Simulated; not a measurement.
# TiB2 (P6/mmm): optical mode 3 B1g against strain, fitted and tested on a withheld row

System: TiB2 (P6/mmm), 2 B and 1 Ti in the cell. From the study “TiB2 (P6/mmm) under uniaxial strain along c”.

Method: DFT PBEsol, scalar-relativistic, plane waves, PAW; PAW set soft_1. Settings shared by all rows: cutoff 420 eV. These are harmonic frequencies at zero temperature: anharmonic shifts, linewidths and thermal expansion are left out. The PAW files were made for PBE; the program adapts parts of them to the functional of the run, but their partial waves stay those of PBE, an approximation that was not tested in this session. Only the zone centre was solved, so an instability at another wavevector cannot show here.

Optical modes are counted from below at rest and tracked from member to member by their patterns, and modes that stay within 0.3 cm⁻¹ of each other stand once; labels, where given, are those at rest; the edges not held and the atoms are relaxed in each cell; all runs use 15×15×16 k points and Methfessel-Paxton smearing of 0.2 eV.

Results; the value marked ? is withheld:

```csv
strain (%),optical mode 3 B1g (cm⁻¹)
-4,588.87
-3,581.65
-2,?
-1,567.54
0,561.62
1,556.25
2,551.11
3,545.99
4,540.78
```

Q: Choose a law, fit it, and give the withheld optical mode 3 B1g (strain = -2 %).

**Law.** A mode that keeps its pattern shifts smoothly with strain, linearly at first; a cubic holds the slope and its change. In symbols, ω = c0 + c1 x + c2 x² + c3 x³, x in %, with optical mode 3 B1g in cm⁻¹.

**Fit.** Least squares on 8 rows gives c0 = 561.778, c1 = -5.7263, c2 = 0.19972 and c3 = -0.018631.

```csv
strain (%),computed,fit,computed − fit
-4,588.87,589.071,-0.201
-3,581.65,581.257,0.393
-1,567.54,567.723,-0.183
0,561.62,561.778,-0.158
1,556.25,556.233,0.017
2,551.11,550.975,0.135
3,545.99,545.894,0.096
4,540.78,540.876,-0.096
```

At zero strain the mode shifts by -5.73 cm⁻¹, or -1.02 %, for each percent of strain.

**Prediction.** At strain = -2 % the law predicts 574.179 cm⁻¹. The computed value is 574.27 cm⁻¹, 0.091 above the prediction (under 0.1 % of it). The row lies between fitted rows, so this is an interpolation. The miss is smaller than the rms residual of the fit, 0.190.

Wall times in the study that this comes from, which may hold more runs than are used here (PBEsol, TiB2, 3 atoms, cutoff 420 eV), all on 4 threads of Intel Xeon at 2.50GHz (Skylake/Cascade Lake), shared host:

| run | k-mesh | runs | wall time |
| --- | --- | --- | --- |
| cell relaxation | 15×15×14 | 1 | 24 s |
| cell relaxation | 15×15×16 | 9 | 15 to 36 s each |
| DFPT phonons | 15×15×16 | 9 | 46 to 75 s each |

[Logs are printed without paths, hosts, clocks, repeated set-up lines and the standing remarks that a program may print on its own settings, such as how far it seeks lower states.]

[Hosts, paths, dates, database ids (printed as entryN), source tags and the programs' standing remarks are cut or masked in the printed files.]
